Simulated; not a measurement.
# Decaying states in the gap of NaYF4

How good a tunnel barrier is NaYF4, and along which direction does it leak most?

Calculated with an electronic-structure code; PBE DFT, plane waves, PAW files, in the first sound run; inputs show where later runs differ.

This is a report of a sequence of runs, with most program output left out.

## Step 1: Set-up

The structure is tetragonal, space group P4/mmm (No. 123). Conventional cell: a = 3.781 Å, b = 3.781 Å, c = 5.427 Å, α = 90.00°, β = 90.00°, γ = 90.00°. Nearest to Na lie 8 F at 2.38 Å. Nearest to Y lie 8 F at 2.28 Å. Nearest to F lie 2 Y at 2.28 Å and 2 Na at 2.38 Å. Farther neighbours and most contacts between anions are not listed.

As a file:

```
Na Y F
1.0
     3.78100    0.00000    0.00000
     0.00000    3.78100    0.00000
     0.00000    0.00000    5.42658
Na Y F
1 1 4
Direct
  0.00000 0.00000 0.00000
  0.50000 0.50000 0.50000
  0.50000 0.00000 0.73387
  0.00000 0.50000 0.26613
  0.50000 0.00000 0.26613
  0.00000 0.50000 0.73387
```

## Step 2: The bulk crystal and its band edges

The energy window and the wavevectors of the next steps follow from the band edges, so these are searched first, off the mesh as well.

Contents of input.yaml:

```yaml
crystal:
  lattice:
    - [3.78100265, 0.0, 0.0]
    - [0.0, 3.78100265, 0.0]
    - [0.0, 0.0, 5.42658271]
  atoms:
    - { symbol: Na, position: [0.0, 0.0, 0.0] }
    - { symbol: "Y", position: [0.5, 0.5, 0.5] }
    - { symbol: F, position: [0.5, 0.0, 0.73387451] }
    - { symbol: F, position: [0.0, 0.5, 0.26612549] }
    - { symbol: F, position: [0.5, 0.0, 0.26612549] }
    - { symbol: F, position: [0.0, 0.5, 0.73387451] }
kpoints:
  mp_grid: { grid: [6, 6, 4] }
  band_path: { path: [VBM, CBM], npoints: 30 }
scf:
  occupations: { method: fixed }
hamiltonian:
  xc: pbe
output:
  eigenvalues: true
```

On the command line:

```
dft run input.yaml --threads 2 --pin off --max-ram 4096MiB --backend cpu --events-out ev --progress --plain --runs-dir out
```

Wall time 9.2 s (2 threads of Intel Xeon Platinum 8488C (Sapphire Rapids), shared host); peak memory 0.4 GiB; 8.9 s of CPU time.

Numbers from this step:

```
free energy         : -8579.5098 eV
Fermi energy        : 3.480 eV
gap on the k-mesh   : 7.122 eV
gap on path         : 7.122 eV, by band count; negative where bands overlap
direct gap on path  : 7.241 eV
edge places on path : 0, 1.175 1/A along the path
```

The electronic bands at the labelled points (eV, zero at the Fermi level (highest filled level under fixed occupations); v1 is the highest filled band, c1 the lowest empty one):

```tsv
point	v4	v3	v2	v1	c1	c2	c3
VBM	-0.65	-0.65	-0.23	0.00	7.24	7.72	9.15
halfway	-0.57	-0.54	-0.46	-0.32	7.57	7.81	9.12
CBM	-0.60	-0.53	-0.53	-0.28	7.12	7.27	8.00
```

The searched edges give 7.12 eV, as on the mesh.

## Step 3: Decaying states in the gap, plane (001), k-mesh 6×6×4

This step: PBE DFT, plane waves, PAW files; complex bands by layer matching along the plane's normal.

The same crystal is laid in a cell whose first two vectors span the (001) plane (indices of the standard conventional cell, whose axes can be ordered otherwise than in the bulk input). At fixed energy and wavevector in the plane the solver finds all kz, real and complex. A few wavevectors are listed, (0, 0), (-0.5, -0.5) and (0.5, 0) in units of the plane's reciprocal vectors; the slowest state needn't be among them.

input.yaml: that of step 2 with these lines changed.

```diff
@@ -14,3 +14,2 @@
   mp_grid: { grid: [6, 6, 4] }
-  band_path: { path: [VBM, CBM], npoints: 30 }
 scf:
@@ -21 +20,6 @@
   eigenvalues: true
+  transmission:
+    leads: [[0, 0]]
+    kpoints: [[0.0, 0.0], [-0.5, -0.5], [0.5, 0.0]]
+    e_range: [-1.0, 8.12]
+    de: 0.15
```

It took 43 s on 2 threads; peak memory 0.48 GiB.

Numbers from this step:

```yaml
level_to_which_the_leads_are_filled: 3.561 eV from the Fermi level
decay_constant_at_the_filling_level_zone_centre: 0.5260 Å⁻¹
decay_constant_at_the_filling_level_slowest_listed_point: 0.526 Å⁻¹
```

K parallel (0, 0); values up to 1.5 1/Å, a degenerate pair printed once or twice; energies at which all values exceed this have no row. Im kz of the slowest decaying states against energy, zero at the highest filled level on the SCF mesh:

```tsv
energy (eV)	decay 1 (Å⁻¹)	decay 2 (Å⁻¹)	decay 3 (Å⁻¹)	decay 4 (Å⁻¹)
-1.00	0.133	0.782	0.821	1.27
-0.70	0.533	0.685	1.25	-
-0.25	0.0979	0.242	0.702	0.857
0.05	0.288	0.315	0.807	1.02
0.50	0.388	0.414	0.895	1.15
0.80	0.423	0.469	0.935	1.16
1.10	0.451	0.513	0.967	1.14
1.55	0.482	0.564	1.00	1.11
1.85	0.498	0.592	1.02	1.09
2.30	0.515	0.625	1.05	1.05
2.60	0.522	0.643	1.03	1.06
2.90	0.526	0.658	1.01	1.08
3.35	0.527	0.677	0.967	1.09
3.65	0.524	0.686	0.940	1.10
4.10	0.514	0.697	0.898	1.11
4.40	0.503	0.702	0.867	1.11
4.70	0.489	0.706	0.835	1.11
5.15	0.460	0.708	0.782	1.12
5.45	0.435	0.708	0.742	1.12
5.90	0.386	0.674	0.705	1.11
6.20	0.344	0.619	0.700	1.11
6.50	0.289	0.552	0.694	1.11
6.95	0.158	0.395	0.681	1.10
7.25	0.100	0.670	1.08	1.09
7.70	0.326	0.649	0.880	1.08
8.00	0.433	0.630	1.06	1.10
```

K parallel (-0.5, -0.5); values up to 1.5 1/Å, a degenerate pair printed once or twice; energies at which all values exceed this have no row. Table of Im kz of the slowest decaying states by energy, zero at the highest filled level on the SCF mesh:

```tsv
energy (eV)	decay 1 (Å⁻¹)	decay 2 (Å⁻¹)	decay 3 (Å⁻¹)	decay 4 (Å⁻¹)
-1.00	0.500	0.638	0.666	1.09
-0.70	0.705	0.711	0.920	-
-0.25	0.248	0.356	0.754	0.762
0.05	0.363	0.453	0.789	0.825
0.50	0.551	0.819	0.876	0.890
0.80	0.601	0.834	0.904	1.03
1.10	0.641	0.847	0.927	1.09
1.55	0.692	0.860	0.955	1.14
1.85	0.719	0.865	0.968	1.16
2.30	0.755	0.870	0.979	1.19
2.60	0.775	0.870	0.981	1.21
2.90	0.794	0.868	0.979	1.22
3.35	0.818	0.862	0.965	1.23
3.65	0.833	0.855	0.950	1.24
4.10	0.841	0.853	0.919	1.24
4.40	0.829	0.866	0.893	1.24
4.70	0.813	0.863	0.878	1.24
5.15	0.785	0.811	0.897	1.23
5.45	0.760	0.771	0.910	1.19
5.90	0.703	0.713	0.931	1.13
6.20	0.651	0.671	0.946	1.08
6.50	0.592	0.614	0.963	1.02
6.95	0.461	0.485	0.934	0.990
7.25	0.389	0.867	1.01	1.17
7.70	0.0843	0.492	0.756	1.03
8.00	0.595	0.671	1.05	1.13
```

K parallel (0.5, 0); values up to 1.5 1/Å, a degenerate pair printed once or twice; energies at which all values exceed this have no row. Table of Im kz of the slowest decaying states by energy, zero at the highest filled level on the SCF mesh:

```tsv
energy (eV)	decay 1 (Å⁻¹)	decay 2 (Å⁻¹)	decay 3 (Å⁻¹)	decay 4 (Å⁻¹)
-1.00	0.120	0.474	0.474	0.517
-0.70	0.627	0.655	0.699	0.778
-0.25	0.198	0.326	0.758	0.789
0.05	0.321	0.420	0.819	0.852
0.50	0.422	0.516	0.888	0.923
0.80	0.467	0.564	0.925	0.958
1.10	0.504	0.603	0.956	0.985
1.55	0.546	0.651	0.995	1.01
1.85	0.568	0.677	1.02	1.02
2.30	0.593	0.709	1.02	1.04
2.60	0.606	0.728	1.02	1.06
2.90	0.617	0.744	1.01	1.07
3.35	0.628	0.764	0.980	1.09
3.65	0.632	0.776	0.959	1.10
4.10	0.633	0.790	0.923	1.11
4.40	0.631	0.798	0.896	1.12
4.70	0.626	0.805	0.868	1.13
5.15	0.610	0.814	0.824	1.13
5.45	0.594	0.794	0.819	1.13
5.90	0.556	0.751	0.824	1.14
6.20	0.518	0.724	0.828	1.14
6.50	0.467	0.698	0.831	1.11
6.95	0.351	0.660	0.835	1.06
7.25	0.205	0.634	0.838	1.00
7.70	0.590	0.845	0.859	1.01
8.00	0.199	0.484	0.556	0.851
```

At the listed wavevectors the last open channel is at -0.40 eV and the next at +7.25 eV on the grid, wider than the gap, since narrow bands can fall between grid energies. At +3.50 eV, the grid energy nearest the filling level (the middle of the gap on the SCF mesh), the slowest state at the listed wavevectors decays with κ = 0.526 Å⁻¹, its amplitude falling by e over 1.9 Å. Through 1 nm of this crystal that state's transmission falls by exp(−2 × 0.526 Å⁻¹ × 10 Å) = 2.7e-5.

## Step 4: Decay over the two-dimensional zone

The listed points could miss the slowest state, so one energy near mid-gap is solved on a mesh of 16×16.

input.yaml: that of step 3 with these lines changed.

```diff
@@ -20,6 +20,2 @@
   eigenvalues: true
-  transmission:
-    leads: [[0, 0]]
-    kpoints: [[0.0, 0.0], [-0.5, -0.5], [0.5, 0.0]]
-    e_range: [-1.0, 8.12]
-    de: 0.15
+  transmission: { leads: [[0, 0]], kmesh: [16, 16], e_range: [3.56, 3.57], de: 0.05 }
```

It took 21 s on 2 threads; peak memory 0.48 GiB; 21 s of CPU time.

This step gave:

| Property | Result |
| --- | --- |
| least decay constant on the mesh | 0.5253 Å⁻¹ |

Slowest decay constant (1/Å; 0 where a channel is open) over k1 and k2. At 3.5600 eV from the Fermi level.

Values, 16 rows by 16 columns:
```
0.809 0.800 0.770 0.736 0.703 0.674 0.651 0.636 0.631 0.636 0.651 0.674 0.703 0.736 0.770 0.800
0.773 0.770 0.758 0.729 0.699 0.671 0.649 0.635 0.630 0.635 0.649 0.671 0.699 0.729 0.758 0.770
0.738 0.736 0.729 0.714 0.688 0.662 0.641 0.627 0.622 0.627 0.641 0.662 0.688 0.714 0.729 0.736
0.705 0.703 0.699 0.688 0.667 0.642 0.622 0.607 0.602 0.607 0.622 0.642 0.667 0.688 0.699 0.703
0.675 0.674 0.671 0.662 0.642 0.618 0.596 0.581 0.576 0.581 0.596 0.618 0.642 0.662 0.671 0.674
0.652 0.651 0.649 0.641 0.622 0.596 0.573 0.556 0.550 0.556 0.573 0.596 0.622 0.641 0.649 0.651
0.636 0.636 0.635 0.627 0.607 0.581 0.556 0.538 0.532 0.538 0.556 0.581 0.607 0.627 0.635 0.636
0.631 0.631 0.630 0.622 0.602 0.576 0.550 0.532 0.525 0.532 0.550 0.576 0.602 0.622 0.630 0.631
0.636 0.636 0.635 0.627 0.607 0.581 0.556 0.538 0.532 0.538 0.556 0.581 0.607 0.627 0.635 0.636
0.652 0.651 0.649 0.641 0.622 0.596 0.573 0.556 0.550 0.556 0.573 0.596 0.622 0.641 0.649 0.651
0.675 0.674 0.671 0.662 0.642 0.618 0.596 0.581 0.576 0.581 0.596 0.618 0.642 0.662 0.671 0.674
0.705 0.703 0.699 0.688 0.667 0.642 0.622 0.607 0.602 0.607 0.622 0.642 0.667 0.688 0.699 0.703
0.738 0.736 0.729 0.714 0.688 0.662 0.641 0.627 0.622 0.627 0.641 0.662 0.688 0.714 0.729 0.736
0.773 0.770 0.758 0.729 0.699 0.671 0.649 0.635 0.630 0.635 0.649 0.671 0.699 0.729 0.758 0.770
0.809 0.800 0.770 0.736 0.703 0.674 0.651 0.636 0.631 0.636 0.651 0.674 0.703 0.736 0.770 0.800
0.829 0.809 0.773 0.738 0.705 0.675 0.652 0.636 0.631 0.636 0.652 0.675 0.705 0.738 0.773 0.809
```
Columns: k1 (b1) from -0.5 to 0.438; rows upwards: k2 (b2) from -0.5 to 0.438.

The least value on the mesh is 0.525 Å⁻¹ at +3.56 eV. At that energy the listed points give about 0.525 Å⁻¹ by interpolation, so the mesh holds no clearly slower state.

## Step 5: Complex bands, plane (100), k-mesh 6×4×6

The same for the (100) plane, at (0, 0), (-0.5, 0) and (0.5, 0) (two of them one point), to see how the decay depends on direction.

Contents of input.yaml:

```yaml
crystal:
  lattice:
    - [3.78100265, 0.0, 0.0]
    - [0.0, 5.42658271, 0.0]
    - [0.0, 0.0, 3.78100265]
  atoms:
    - { symbol: Na, position: [0.0, 0.0, 0.0] }
    - { symbol: "Y", position: [0.5, 0.5, 0.5] }
    - { symbol: F, position: [0.0, 0.26612549, 0.5] }
    - { symbol: F, position: [0.5, 0.73387451, 0.0] }
    - { symbol: F, position: [0.0, 0.73387451, 0.5] }
    - { symbol: F, position: [0.5, 0.26612549, 0.0] }
kpoints:
  mp_grid: { grid: [6, 4, 6] }
scf:
  occupations: { method: fixed }
hamiltonian:
  xc: pbe
output:
  eigenvalues: true
  transmission:
    leads: [[0, 0]]
    kpoints: [[0.0, 0.0], [-0.5, 0.0], [0.5, 0.0]]
    e_range: [-1.0, 8.12]
    de: 0.18
```

The job ended after 65 s (2 threads; peak memory 0.57 GiB).

Numbers from this step:

```
decay constant at the filling level, zone centre          : 0.5394 Å⁻¹
decay constant at the filling level, slowest listed point : 0.5394 Å⁻¹
```

K parallel (0, 0); values up to 1.5 1/Å, a degenerate pair printed once or twice; energies at which all values exceed this have no row. Im kz of the slowest decaying states against energy, zero at the highest filled level on the SCF mesh:

```tsv
energy (eV)	decay 1 (Å⁻¹)	decay 2 (Å⁻¹)	decay 3 (Å⁻¹)	decay 4 (Å⁻¹)
-1.00	0.527	0.619	0.781	0.845
-0.64	0.0782	0.530	0.651	0.808
-0.28	0.0899	0.263	0.371	0.377
0.08	0.361	0.509	0.559	0.616
0.44	0.423	0.596	0.676	0.702
0.80	0.465	0.658	0.711	0.764
1.16	0.496	0.704	0.717	0.835
1.52	0.517	0.721	0.740	0.868
1.88	0.532	0.722	0.769	0.866
2.24	0.542	0.722	0.791	0.862
2.60	0.546	0.719	0.809	0.854
2.96	0.547	0.715	0.823	0.845
3.32	0.543	0.708	0.832	0.834
3.68	0.535	0.700	0.817	0.842
4.04	0.523	0.689	0.798	0.847
4.40	0.508	0.676	0.776	0.850
4.76	0.487	0.660	0.749	0.851
5.12	0.462	0.641	0.718	0.850
5.48	0.430	0.618	0.681	0.846
5.84	0.391	0.589	0.636	0.840
6.20	0.341	0.553	0.580	0.812
6.56	0.274	0.504	0.506	0.771
6.92	0.169	0.393	0.431	0.729
7.28	0.265	0.684	0.762	0.944
7.64	0.310	0.635	0.691	0.943
8.00	0.400	0.580	0.942	0.946
```

K parallel (-0.5, 0); values up to 1.5 1/Å, a degenerate pair printed once or twice; energies at which all values exceed this have no row. Table of Im kz of the slowest decaying states by energy, zero at the highest filled level on the SCF mesh:

```tsv
energy (eV)	decay 1 (Å⁻¹)	decay 2 (Å⁻¹)	decay 3 (Å⁻¹)	decay 4 (Å⁻¹)
-1.00	0.308	0.471	0.927	1.24
-0.64	0.223	0.266	0.500	0.975
-0.28	0.351	0.432	0.637	1.00
0.08	0.191	0.379	0.437	0.767
0.44	0.432	0.494	0.572	0.887
0.80	0.537	0.563	0.768	0.854
1.16	0.569	0.657	0.812	0.894
1.52	0.594	0.729	0.788	0.909
1.88	0.614	0.771	0.786	0.864
2.24	0.629	0.757	0.832	0.840
2.60	0.640	0.743	0.823	0.869
2.96	0.648	0.729	0.810	0.897
3.32	0.653	0.715	0.797	0.919
3.68	0.656	0.699	0.785	0.935
4.04	0.655	0.681	0.772	0.945
4.40	0.652	0.660	0.758	0.950
4.76	0.637	0.646	0.742	0.945
5.12	0.611	0.637	0.725	0.885
5.48	0.580	0.625	0.705	0.817
5.84	0.544	0.610	0.682	0.740
6.20	0.500	0.592	0.649	0.654
6.56	0.442	0.536	0.570	0.620
6.92	0.359	0.377	0.543	0.574
7.28	0.190	0.506	0.510	0.812
7.64	0.344	0.471	0.764	0.798
8.00	0.381	0.422	0.703	0.766
```

K parallel (0.5, 0); values up to 1.5 1/Å, a degenerate pair printed once or twice; energies at which all values exceed this have no row. The Im kz of the slowest decaying states by energy, zero at the highest filled level on the SCF mesh:

```tsv
energy (eV)	decay 1 (Å⁻¹)	decay 2 (Å⁻¹)	decay 3 (Å⁻¹)	decay 4 (Å⁻¹)
-1.000	0.308	0.471	0.927	1.24
-0.460	0.289	0.571	0.991	1.09
0.080	0.191	0.379	0.437	0.767
0.440	0.432	0.494	0.572	0.887
0.980	0.554	0.614	0.830	0.871
1.520	0.594	0.729	0.788	0.909
2.060	0.622	0.764	0.811	0.851
2.420	0.635	0.750	0.831	0.851
2.960	0.648	0.729	0.810	0.897
3.500	0.655	0.707	0.791	0.928
4.040	0.655	0.681	0.772	0.945
4.580	0.649	0.649	0.750	0.951
4.940	0.625	0.642	0.734	0.916
5.480	0.580	0.625	0.705	0.817
6.020	0.523	0.602	0.668	0.696
6.560	0.442	0.536	0.570	0.620
6.920	0.359	0.377	0.543	0.574
7.460	0.452	0.492	0.789	0.814
8.000	0.381	0.422	0.703	0.766
```

At the listed wavevectors the last open channel is at -0.10 eV and the next at +7.28 eV on the grid. At +3.50 eV, the grid energy nearest the filling level (the middle of the gap on the SCF mesh), the slowest state at the listed wavevectors decays with κ = 0.539 Å⁻¹, its amplitude falling by e over 1.9 Å; the first such run, plane (001), gave 0.526 Å⁻¹.

## Step 6: Band edges at another level, cutoff 500 eV

This step: r2SCAN DFT, plane waves, PAW files.

The edges again with r2SCAN, at the same atoms. Against that run the cutoff is 500 eV against 420.

Contents of input.yaml:

```yaml
crystal:
  lattice:
    - [3.78100265, 0.0, 0.0]
    - [0.0, 3.78100265, 0.0]
    - [0.0, 0.0, 5.42658271]
  atoms:
    - { symbol: Na, position: [0.0, 0.0, 0.0] }
    - { symbol: "Y", position: [0.5, 0.5, 0.5] }
    - { symbol: F, position: [0.5, 0.0, 0.73387451] }
    - { symbol: F, position: [0.0, 0.5, 0.26612549] }
    - { symbol: F, position: [0.5, 0.0, 0.26612549] }
    - { symbol: F, position: [0.0, 0.5, 0.73387451] }
kpoints:
  mp_grid: { grid: [6, 6, 4] }
  band_path: { path: [VBM, CBM], npoints: 30 }
scf:
  occupations: { method: fixed }
hamiltonian:
  xc: r2scan
output:
  eigenvalues: true
```

Elapsed: 16 s, on 2 threads; peak memory 0.55 GiB.

Numbers from this step:

```
free energy        : -8599.7329 eV
Fermi energy       : 2.884 eV
gap on the k-mesh  : 7.816 eV
gap on path        : 7.816 eV, by band count; negative where bands overlap
direct gap on path : 7.860 eV
```

Electronic bands along the path, in eV, zero at the Fermi level (highest filled level under fixed occupations); v1 is the highest filled band, c1 the lowest empty one:

```tsv
point	v4	v3	v2	v1	c1	c2
VBM	-0.65	-0.65	-0.23	0.00	7.86	8.37
halfway	-0.58	-0.54	-0.46	-0.32	8.22	8.49
CBM	-0.60	-0.53	-0.53	-0.28	7.82	7.93
```

The searched edges give 7.82 eV, as on the mesh.

For the gap on the k-mesh, step 2 gave 7.12 eV; this run, with r2SCAN and cutoff 500 eV, gives 7.82 eV. In the generalised Kohn-Sham scheme the meta-GGA's τ-dependent potential widens gaps.

## Step 7: Complex bands at another level, cutoff 500 eV

This step: r2SCAN DFT, plane waves, PAW files; complex bands by layer matching along the plane's normal.

The complex bands at that level, over its own gap, at (0, 0) and (-0.5, -0.5).

input.yaml: that of step 6 with these lines changed.

```diff
@@ -14,3 +14,2 @@
   mp_grid: { grid: [6, 6, 4] }
-  band_path: { path: [VBM, CBM], npoints: 30 }
 scf:
@@ -21 +20,6 @@
   eigenvalues: true
+  transmission:
+    leads: [[0, 0]]
+    kpoints: [[0.0, 0.0], [-0.5, -0.5]]
+    e_range: [-1.0, 8.82]
+    de: 0.16
```

Wall time 22 s (2 threads); peak memory 0.67 GiB; 26 s of CPU time.

This step gave:

```
level to which the leads are filled                       : 3.908 eV from the Fermi level
decay constant at the filling level, zone centre          : 0.5502 Å⁻¹
decay constant at the filling level, slowest listed point : 0.5502 Å⁻¹
```

K parallel (0, 0); values up to 1.5 1/Å, a degenerate pair printed once or twice; energies at which all values exceed this have no row. Table of Im kz of the slowest decaying states by energy, zero at the highest filled level on the SCF mesh:

```tsv
energy (eV)	decay 1 (Å⁻¹)	decay 2 (Å⁻¹)	decay 3 (Å⁻¹)	decay 4 (Å⁻¹)
-1.000	0.133	0.794	0.810	1.29
-0.520	0.132	0.326	0.440	1.26
-0.040	0.250	0.302	0.781	0.991
0.440	0.387	0.402	0.886	1.15
0.920	0.444	0.491	0.951	1.18
1.560	0.495	0.570	1.01	1.14
2.040	0.521	0.612	1.04	1.11
2.520	0.538	0.645	1.07	1.07
3.000	0.549	0.671	1.04	1.09
3.480	0.553	0.691	0.998	1.10
3.960	0.550	0.707	0.958	1.11
4.440	0.541	0.718	0.916	1.12
4.920	0.525	0.725	0.870	1.13
5.560	0.491	0.729	0.801	1.13
6.040	0.453	0.728	0.741	1.13
6.520	0.402	0.671	0.724	1.13
7.000	0.331	0.580	0.716	1.12
7.480	0.221	0.442	0.703	1.11
7.960	0.686	1.09	1.10	1.14
8.440	0.358	0.664	0.884	1.08
```

(Continued in part 2 of 2.)

[Logs are printed without paths, hosts, clocks, repeated set-up lines and the standing remarks that a program may print on its own settings, such as how far it seeks lower states.]

[Hosts, paths, dates, database ids (printed as entryN), source tags and the programs' standing remarks are cut or masked in the printed files.]
